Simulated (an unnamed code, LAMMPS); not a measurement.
# A ladder of settings on glassy 76SiO2-24MgO (mol %) (94 atoms)

Aim: see how far forces, energy, pressure and gap of glassy 76SiO2-24MgO (mol %) (94 atoms) move when the settings change, and what each change costs. A setting counts as converged where the r.m.s. difference of forces stays under 1 % of the r.m.s. force.

Method: Kohn-Sham DFT, PBE, PAW (set soft_2), plane waves, in the unnamed code.

### 1. The structure

The cell holds 94 atoms: 26 Si, 8 Mg and 60 O. Cell: a = 10.793 Å, b = 10.793 Å, c = 10.793 Å, α = 90.0°, β = 90.0°, γ = 90.0°. 94 atoms (26 Si, 8 Mg, 60 O) placed at random at 2.34 g/cm³, melted at 4000 K for 10 ps at fixed volume with the Morse and Coulomb pair potential with partial charges (Pedone, Malavasi, Menziani, Cormack and Segre, J. Phys. Chem. B 110, 11780 (2006)). Quenched from 4000 K to 300 K at 50 K/ps and fixed volume, held 10 ps at zero pressure.

What the set-up can't give: The quench rate of 50 K/ps is orders of magnitude faster than experiment, which tends to freeze in extra defects. The network of bonds at the start is that of the classical potential that made the cell, and needn't be the one that DFT or experiment would give. Only the Γ point is sampled in the main run, in a cell whose shortest periodic width is 11 Å.

### 2. How the cell was made

A classical potential makes the cell.

This step: classical MD, Morse and Coulomb pair potential with partial charges (Pedone, Malavasi, Menziani, Cormack and Segre, J. Phys. Chem. B 110, 11780 (2006)) (LAMMPS 22 Jul 2025 - Update 4).

The input, in.lmp:

```
# melt-quench of Si26Mg8O60
units metal
atom_style charge
boundary p p p
region box block 0 11.0206 0 11.0206 0 11.0206
create_box 3 box
mass 1 28.0850   # Si
mass 2 24.3050   # Mg
mass 3 15.9990   # O
create_atoms 1 random 26 116246 NULL overlap 1.5 maxtry 2000
create_atoms 2 random 8 116253 NULL overlap 1.5 maxtry 2000
create_atoms 3 random 60 116260 NULL overlap 1.5 maxtry 2000
pair_style hybrid/overlay pedone 5.5 coul/long 8.0
pair_coeff * * coul/long
pair_coeff 1 3 pedone 0.340554 2.006700 2.100000 1   # Si-O
pair_coeff 2 3 pedone 0.038908 2.281000 2.586153 5   # Mg-O
pair_coeff 3 3 pedone 0.042395 1.379316 3.618701 22   # O-O
set type 1 charge 2.4
set type 2 charge 1.2
set type 3 charge -1.2
kspace_style pppm 1.0e-4
neigh_modify delay 0 every 1 check yes
thermo_style custom step time temp pe press density
thermo_modify norm yes
timestep 0.002
thermo 100
min_style cg
minimize 1e-4 1e-4 200 2000
reset_timestep 0
velocity all create 4000 116247 mom yes dist gaussian
fix lim all nve/limit 0.05
fix lan all langevin 4000 4000 0.2 116248 zero yes
thermo 500
run 1000 post no
# [... 7 lines left out ...]
fix md all nvt temp 4000 300 0.2
run 37000 post no
unfix md
thermo 1666
fix md all npt temp 300 300 0.2 iso 0 0 2
run 5000 post no
unfix md
write_dump all custom glass.dump id type xs ys zs modify sort id
```

Started as:

```bash
$ lmp -in in.lmp -log none -nocite
```

Numbers of over 12 decimals in the logs are rounded to 6 here.

What it wrote:

```text
LAMMPS (22 Jul 2025 - Update 4)
Created orthogonal box = (0 0 0) to (11.0206 11.0206 11.0206)
Created 26 atoms
Created 8 atoms
Created 60 atoms
PPPM initialization ...
  G vector (1/distance) = 0.38142573
  grid = 12 12 12
  estimated relative force accuracy = 6.313417e-05
   Step          Time           Temp          PotEng         Press         Density
         0   0              0             -4.0137271      428434.42      2.3380308
       100   0.2            0             -15.935715     -16995.504      2.3380308
       101   0.202          0             -15.937306     -16975.013      2.3380308
Minimization stats:
  Stopping criterion = energy tolerance
  Energy initial, next-to-last, final =
      -4.0137270709498   -15.935715382323  -15.9373060505899
  Force two-norm initial, final = 279.9588 2.3159857
  Iterations, force evaluations = 101 134
[... 7 lines left out ...]
      1666   3.332          4523.9251     -15.392134      27546.846      2.3380308
      2499   4.998          3605.9451     -15.348862      34337.835      2.3380308
      3332   6.664          3578.6015     -15.393612     -22289.063      2.3380308
      4165   8.33           3853.5159     -15.361045      58556.633      2.3380308
      4998   9.996          3995.8443     -15.353685      43080.567      2.3380308
[... 2 lines left out ...]
   Step          Time           Temp          PotEng         Press         Density
[... 12 lines left out ...]
   Step          Time           Temp          PotEng         Press         Density
[... 1 line left out ...]
     43316   86.632         279.07558     -16.060071     -11347.943      2.4484392
     44982   89.964         326.91849     -16.061621      8793.0173      2.5134771
     46648   93.296         277.22562     -16.057158     -8042.5377      2.5219705
     48000   96             312.70544     -16.065287     -13155.522      2.4891857
```

### 3. Plane-wave single point

The first run fixes the reference, at a cutoff of 420 eV.

The input, input.yaml:

```yaml
crystal:
  lattice:
    - [10.79285, 0.0, 0.0]
    - [0.0, 10.79285, 0.0]
    - [0.0, 0.0, 10.79285]
  atoms:
    - { symbol: Si, position: [0.38818, 0.31951, 0.76094] }
    - { symbol: Si, position: [0.1954, 0.4556, 0.92068] }
    - { symbol: Si, position: [0.16508, 0.11978, 0.77826] }
    - { symbol: Si, position: [0.11286, 0.99338, 0.29121] }
    - { symbol: Si, position: [0.04081, 0.45458, 0.66265] }
    - { symbol: Si, position: [0.87591, 0.18505, 0.83848] }
    - { symbol: Si, position: [0.73254, 0.96965, 0.7749] }
    - { symbol: Si, position: [0.7998, 0.25078, 0.22729] }
    - { symbol: Si, position: [0.06751, 0.34681, 0.16907] }
    - { symbol: Si, position: [0.68176, 0.32538, 0.47582] }
    - { symbol: Si, position: [0.66968, 0.35156, 0.75813] }
    - { symbol: Si, position: [0.30771, 0.28256, 0.31369] }
    - { symbol: Si, position: [0.69582, 0.98962, 0.30051] }
    - { symbol: Si, position: [0.53881, 0.33655, 0.1247] }
    - { symbol: Si, position: [0.1543, 0.85027, 0.65932] }
    - { symbol: Si, position: [0.30063, 0.47794, 0.53017] }
    - { symbol: Si, position: [0.01616, 0.61534, 0.28943] }
    - { symbol: Si, position: [0.22553, 0.98034, 0.03182] }
    - { symbol: Si, position: [0.60533, 0.6399, 0.80494] }
    - { symbol: Si, position: [0.85542, 0.76728, 0.89316] }
    - { symbol: Si, position: [0.53335, 0.62906, 0.07706] }
    - { symbol: Si, position: [0.77949, 0.74884, 0.16206] }
    - { symbol: Si, position: [0.93467, 0.68629, 0.55974] }
    - { symbol: Si, position: [0.13882, 0.72586, 0.90858] }
    - { symbol: Si, position: [0.70503, 0.84993, 0.52028] }
    - { symbol: Si, position: [0.47477, 0.09479, 0.43222] }
    - { symbol: Mg, position: [0.25391, 0.73533, 0.40525] }
    - { symbol: Mg, position: [0.88918, 0.00143, 0.10552] }
    - { symbol: Mg, position: [0.44431, 0.83688, 0.60087] }
    - { symbol: Mg, position: [0.54142, 0.60036, 0.45466] }
    - { symbol: Mg, position: [0.96546, 0.1916, 0.48203] }
    - { symbol: Mg, position: [0.49915, 0.0649, 0.95717] }
    - { symbol: Mg, position: [0.25679, 0.6999, 0.12515] }
    - { symbol: Mg, position: [0.42055, 0.9017, 0.22194] }
    - { symbol: O, position: [0.58539, 0.78916, 0.45402] }
    - { symbol: O, position: [0.54548, 0.01637, 0.31516] }
    - { symbol: O, position: [0.36912, 0.97445, 0.05506] }
    - { symbol: O, position: [0.19948, 0.06072, 0.90948] }
    - { symbol: O, position: [0.26171, 0.81584, 0.56386] }
    - { symbol: O, position: [0.35156, 0.14803, 0.37106] }
    - { symbol: O, position: [0.56926, 0.21553, 0.44918] }
    - { symbol: O, position: [0.52038, 0.47984, 0.0882] }
    - { symbol: O, position: [0.2778, 0.21222, 0.73836] }
    - { symbol: O, position: [0.03999, 0.47226, 0.24095] }
    - { symbol: O, position: [0.16892, 0.83492, 0.01727] }
    - { symbol: O, position: [0.79558, 0.27257, 0.37735] }
    - { symbol: O, position: [0.10395, 0.4423, 0.8042] }
    - { symbol: O, position: [0.85661, 0.88779, 0.81383] }
    - { symbol: O, position: [0.98958, 0.71243, 0.90146] }
    - { symbol: O, position: [0.94362, 0.56798, 0.65565] }
    - { symbol: O, position: [0.37518, 0.41036, 0.64255] }
    - { symbol: O, position: [0.19414, 0.60146, 0.96801] }
    - { symbol: O, position: [0.53003, 0.27377, 0.77594] }
    - { symbol: O, position: [0.99517, 0.63374, 0.43411] }
    - { symbol: O, position: [0.75024, 0.96593, 0.42954] }
    - { symbol: O, position: [0.42961, 0.71659, 0.15384] }
    - { symbol: O, position: [0.68044, 0.32353, 0.17162] }
    - { symbol: O, position: [0.78607, 0.10333, 0.7445] }
    - { symbol: O, position: [0.2861, 0.37028, 0.42958] }
    - { symbol: O, position: [0.23979, 0.90683, 0.31731] }
    - { symbol: O, position: [0.63154, 0.48855, 0.783] }
    - { symbol: O, position: [0.68924, 0.91187, 0.6521] }
    - { symbol: O, position: [0.71477, 0.86376, 0.2252] }
    - { symbol: O, position: [0.65014, 0.46107, 0.42985] }
    - { symbol: O, position: [0.07488, 0.08597, 0.39432] }
    - { symbol: O, position: [0.63147, 0.97259, 0.8843] }
    - { symbol: O, position: [0.83176, 0.81952, 0.03664] }
    - { symbol: O, position: [0.02255, 0.80158, 0.61198] }
    - { symbol: O, position: [0.15122, 0.04148, 0.14611] }
    - { symbol: O, position: [0.67085, 0.66123, 0.12044] }
    - { symbol: O, position: [0.43903, 0.32247, 0.24021] }
    - { symbol: O, position: [0.51548, 0.65683, 0.92951] }
    - { symbol: O, position: [0.12788, 0.38327, 0.03432] }
    - { symbol: O, position: [0.99135, 0.33587, 0.58899] }
    - { symbol: O, position: [0.80814, 0.74914, 0.52899] }
    - { symbol: O, position: [0.79471, 0.31472, 0.83698] }
    - { symbol: O, position: [0.50192, 0.22597, 0.03314] }
    - { symbol: O, position: [0.98302, 0.92574, 0.25747] }
    [... 10 atom lines left out ...]
    - { symbol: O, position: [0.70746, 0.33384, 0.61372] }
    - { symbol: O, position: [0.93775, 0.27089, 0.1808] }
    - { symbol: O, position: [0.15217, 0.99572, 0.69388] }
    - { symbol: O, position: [0.02003, 0.1775, 0.79412] }
    - { symbol: O, position: [0.14884, 0.67604, 0.25794] }
    - { symbol: O, position: [0.54571, 0.69202, 0.68663] }
kpoints:
  mp_grid: { grid: [1, 1, 1] }
hamiltonian:
  xc: pbe
scf:
  occupations: { method: fixed }
output:
  forces: true
  stress: true
  populations: true
  dos:
    method: { smearing: { sigma: 0.08 } }
    de: 0.1
    projected: { site_lists: { Mg: [Mg], O: [O], Si: [Si] } }
  eigenvalues: true
  write_density: true
  write_potential: true
  volumetric_format: npy
```

Started as:

```bash
$ dft run input.yaml --threads 8 --pin off --max-ram 15872MiB --backend cpu --events-out ev --progress --plain --runs-dir out
```

What it wrote:

```text
Engine: dft, x86_64-unknown-linux-gnu
Pseudopotentials: kind: paw
Pseudopotential: Si, paw, valence charge 4, recommended cutoff 420 eV (normal), Si.paw
Pseudopotential: Mg, paw, valence charge 10, recommended cutoff 420 eV (normal), Mg.paw
Pseudopotential: O, paw, valence charge 6, recommended cutoff 420 eV (normal), O.paw
[... 5 lines on functional and potentials left out ...]
Crystal: 94 atoms, lattice volume = 1257.212 Å³
Basis set: ecut = 420 eV, 24573 PW (Γ), exchange–correlation on 150×150×150 points (8 copies of the dense FFT grid, shifted against one another)
Bands: 366, of which v1, the nominal top of the filled ones, is band 272 counted from 1 (271 counted from 0)
Symmetry: 1 space group operations
Space group: P1 (ITA 1), of the structure as read, at distance tolerance 1.1e-4 Å
k-points: 1
[... 7 lines on functional and potentials left out ...]
Initial density: superposition of atomic densities (neutral atoms: chi_scale 0, normalization atom), corrected by the library's trained network
Initial wavefunctions: pseudopotential atomic-orbital guess
Functional: x = pbe(κ = 0.804, μ = 0.219515), c = pbe(β = 0.066725)
SCF iter   1: F=—  HF=-66061.473962 eV  |F-HF|=—  |Δ(HF+E_count)|=         —  Δρ=2.28e-3  dr2=1.08e-1  ethr=1.77e-3  ⟨swp⟩=4.0  Hψ=1399  notcnv=0  defer=92
preconditioner: auto → Resta (q_TF=auto, 2.373 Å⁻¹)  ε∞=3.1  [insulator: Δε(μ)=2.490 eV  Ē_g=15.914 eV  n_scr=256 (ndim 8)  ℏωp=22.9 eV  f_vac=0.155  ε∞_Penn≈3.1]
SCF iter   2: F=—  HF=-66061.464368 eV  |F-HF|=—  |Δ(HF+E_count)|=   9.59e-3  Δρ=1.21e-3  dr2=2.80e-2  ethr=1.98e-5  ⟨swp⟩=2.0  Hψ=684  notcnv=0  defer=92
SCF iter   3: F=—  HF=-66061.464673 eV  |F-HF|=—  |Δ(HF+E_count)|=   3.05e-4  Δρ=5.84e-4  dr2=7.47e-3  ethr=5.14e-6  ⟨swp⟩=2.0  Hψ=468  notcnv=0  defer=92
SCF iter   4: F=—  HF=-66061.463945 eV  |F-HF|=—  |Δ(HF+E_count)|=   7.28e-4  Δρ=2.02e-4  dr2=6.26e-4  ethr=1.37e-6  ⟨swp⟩=2.0  Hψ=468  notcnv=0  defer=92
SCF iter   5: F=—  HF=-66061.464026 eV  |F-HF|=—  |Δ(HF+E_count)|=   8.12e-5  Δρ=1.19e-4  dr2=1.53e-4  ethr=1.15e-7  ⟨swp⟩=2.0  Hψ=550  notcnv=0  defer=92
SCF iter   6: F=—  HF=-66061.464068 eV  |F-HF|=—  |Δ(HF+E_count)|=   4.16e-5  Δρ=3.83e-5  dr2=1.57e-5  ethr=2.80e-8  ⟨swp⟩=2.0  Hψ=481  notcnv=0  defer=89
SCF iter   7: F=—  HF=-66061.462347 eV  |F-HF|=—  |Δ(HF+E_count)|=   1.72e-3  Δρ=1.46e-5  dr2=2.61e-6  ethr=2.88e-9  ⟨swp⟩=2.0  Hψ=637  notcnv=0  defer=89
SCF iter   8: F=—  HF=-66061.462350 eV  |F-HF|=—  |Δ(HF+E_count)|=   2.26e-6  Δρ=6.90e-6  dr2=5.36e-7  ethr=4.80e-10  ⟨swp⟩=2.0  Hψ=517  notcnv=0  defer=89
SCF iter   9: F=-66061.462350 eV  HF=-66061.462350 eV  |F-HF|=2.72e-8  |Δ(HF+E_count)|=   1.80e-7  Δρ=2.49e-6  dr2=7.59e-8  ethr=1.84e-11  ⟨swp⟩=19.0  Hψ=3618  notcnv=0
SCF 1 converged in 9 iterations: F = -66061.462350 eV  dr2 = 7.59e-8
  greatest PAW one-centre occupation: 1.000 electrons in one spin orbital (limit 2), on the Mg atom at site 31 (counted from 0), in its partial waves of l = 1
SCF converged after 9 iterations
Free energy (F): -66061.462350 eV
Harris-Foulkes:  -66061.462350 eV  (|F-HF|=2.72e-8)
Internal energy: -66061.462350 eV  (E = F + TS)
E sigma→0 (E₀):  -66061.462350 eV
Fermi energy:    4.526184 eV
--- Per-component energies (eV) ---
  E_band       = -4881.695729
  E_kinetic    = 12496.661897
  E_local      = -45986.808465  (includes V_loc(G=0)·N_el)
  E_nonlocal   = 4273.701994
  E_hartree    = 17034.052374
  E_xc         = -6143.019338
  E_vxc        = -7229.543236  (∫ρ·V_xc dr)
  E_paw        = -25218.887847  (= ΣΔE_a)
  E_vpaw       = -2503.961750  (= ΣTr[D̂ρ^β])
  E_aug_tail   = 0.153846  (compensation charges beyond the density's cutoff)
  E_ewald      = -22517.316811
  E_smearing   = -0.000000  (= −TS)
  E_closure    = -0.000000  (closes the sum)
  Σ components = -66061.462350   (vs F -66061.462350, Δ=0.00e0)
--- Forces (eV/Å), atoms counted from 1 ---
  atom   1  Si    -1.61538987     0.50531457    -0.88054869
  atom   2  Si    -1.02295852    -2.39345002    -1.03746877
  atom   3  Si    -2.08570698     0.39978692    -0.01672645
  atom   4  Si    -0.27002476    -2.20151688    -1.59955470
  atom   5  Si     2.53852586    -1.04975816    -1.15876638
  atom   6  Si    -0.35220354    -1.30729129     0.33824043
  atom   7  Si     0.43711212     0.67246541     3.83287305
  atom   8  Si    -2.95438033     0.16799105     0.45274887
  atom   9  Si     1.79951359     0.56673796    -0.05446211
  atom  10  Si    -3.25201407    -0.84187944    -4.93497695
  atom  11  Si    -0.30793631    -1.71667479    -0.35007042
  atom  12  Si     4.88947492    -0.42579156     0.84826426
  atom  13  Si    -0.91498803     1.23844004    -1.42575987
  atom  14  Si    -2.26058936    -2.03455312     0.60412079
[...]
atom  93  O      0.63272192     0.08187892     0.51617769
  atom  94  O     -1.82858644     1.45356556    -2.42676620
  max |Σ_I F_I| component: 2.14e-4 eV/Å
--- Stress (GPa, compression-positive) ---
        0.142906       0.813768       1.283433
        0.813770       2.942586      -0.747456
        1.283429      -0.747458       7.184972
  P = ⅓ Tr σ = 3.4235 GPa (34.235 kbar)
--- Band table (eV) ---
  k-point 0: bands = ["-71.5624", "-71.1497", "-70.7571", "-70.4783", [... 350 levels ...], "13.6404", "13.6821", "13.7111", "13.7399", "13.7722", "13.8234", "13.8789", "13.9268", "13.9867", "14.0155", "14.0653", "14.1207"]
--- Löwdin populations: 94 sites ---
  site symbol       q [e]
     0     Si      2.2248
     1     Si      2.2120
     2     Si      2.2298
[...]
93      O      6.9980
  spilling = 0.012155 (of n_electrons = 544.000000)
```

Run time: 7.8 s. Hardware: 8 threads of Intel Xeon 6975P-C (Granite Rapids), shared host; peak memory 1.6 GiB.

In the SCF lines HF is the Harris–Foulkes energy and dr2 the Hartree energy of the density residual, in eV; the loop may stop once dr2 is under the threshold and the program's other checks hold. Hψ counts applications of the Hamiltonian.

The run gave:

- free energy: -66061.4623 eV
- free energy per atom: -702.7815 eV/atom
- SCF cycles: 9
- pressure: 3.423 GPa
- r.m.s. force component: 1.265 eV/Å
- longest force: 5.97 eV/Å
- Fermi energy: 4.526 eV
- gap (highest filled to lowest empty level): 2.259 eV
- spilling of the projection: 0.01215

The r.m.s. force component of 1.3 eV/Å and the pressure of 3.4 GPa set the scale for the differences below.

### 4. Cutoff 600 eV

A higher cutoff tests whether the basis of the reference is converged. It goes from 420 to 600 eV.

input.yaml, the sections that differ from step 3:

```yaml
output:
  forces: true
  stress: true
  populations: true
  dos:
    method: { smearing: { sigma: 0.1 } }
    de: 0.1
    projected: { site_lists: { Mg: [Mg], O: [O], Si: [Si] } }
  eigenvalues: true
basis:
  ecutwfc: "600 eV"
# crystal, kpoints, hamiltonian, scf: as in step 3
```

What it wrote:

```text
[...]
Crystal: 94 atoms, lattice volume = 1257.212 Å³
Basis set: ecut = 600 eV, 41923 PW (Γ), exchange–correlation on 180×180×180 points (8 copies of the dense FFT grid, shifted against one another)
Bands: 366, of which v1, the nominal top of the filled ones, is band 272 counted from 1 (271 counted from 0)
Symmetry: 1 space group operations
[...]
k-points: 1
[...]
SCF iter   1: F=—  HF=-66061.828293 eV  |F-HF|=—  |Δ(HF+E_count)|=         —  Δρ=2.37e-3  dr2=1.08e-1  ethr=1.77e-3  ⟨swp⟩=4.0  Hψ=1409  notcnv=0  defer=92
[...]
SCF iter   8: F=—  HF=-66061.811100 eV  |F-HF|=—  |Δ(HF+E_count)|=   2.15e-6  Δρ=6.91e-6  dr2=5.33e-7  ethr=4.72e-10  ⟨swp⟩=2.0  Hψ=477  notcnv=0  defer=89
SCF iter   9: F=-66061.811100 eV  HF=-66061.811100 eV  |F-HF|=4.10e-8  |Δ(HF+E_count)|=   1.63e-7  Δρ=2.33e-6  dr2=6.94e-8  ethr=1.84e-11  ⟨swp⟩=15.0  Hψ=2718  notcnv=0
SCF 1 converged in 9 iterations: F = -66061.811100 eV  dr2 = 6.94e-8
[...]
SCF converged after 9 iterations
Free energy (F): -66061.811100 eV
[...]
Internal energy: -66061.811100 eV  (E = F + TS)
E sigma→0 (E₀):  -66061.811100 eV
Fermi energy:    4.526039 eV
[...]
Σ components = -66061.811100   (vs F -66061.811100, Δ=0.00e0)
--- Forces (eV/Å), atoms counted from 1 ---
  atom   1  Si    -1.61525504     0.50487499    -0.88039958
  atom   2  Si    -1.02269296    -2.39335671    -1.03740340
  atom   3  Si    -2.08571354     0.40036031    -0.01692294
  atom   4  Si    -0.26961430    -2.20136076    -1.59913666
[...]
atom  94  O     -1.82834950     1.45372544    -2.42701265
  max |Σ_I F_I| component: 2.21e-4 eV/Å
--- Stress (GPa, compression-positive) ---
        0.151994       0.813896       1.284030
        0.813898       2.952739      -0.747093
        1.284026      -0.747095       7.195851
  P = ⅓ Tr σ = 3.4335 GPa (34.335 kbar)
--- Band table (eV) ---
[...]
--- Löwdin populations: 94 sites ---
  site symbol       q [e]
     0     Si      2.2255
     1     Si      2.2128
     2     Si      2.2305
[...]
93      O      6.9972
  spilling = 0.012202 (of n_electrons = 544.000000)
```

Run time: 10 s. Hardware: 8 threads; peak memory 2.6 GiB.

Forces differ from the reference by 0.5 meV/Å r.m.s., 0.040 % of their size, well within a tolerance of 1 %; the energy by -3.7 meV/atom.

[end of part 1 of 3]

[Logs are printed without paths, hosts, clocks, repeated set-up lines and the standing remarks that a program may print on its own settings, such as how far it seeks lower states.]

[Hosts, paths, dates, database ids (printed as entryN), source tags and the programs' standing remarks are cut or masked in the printed files.]
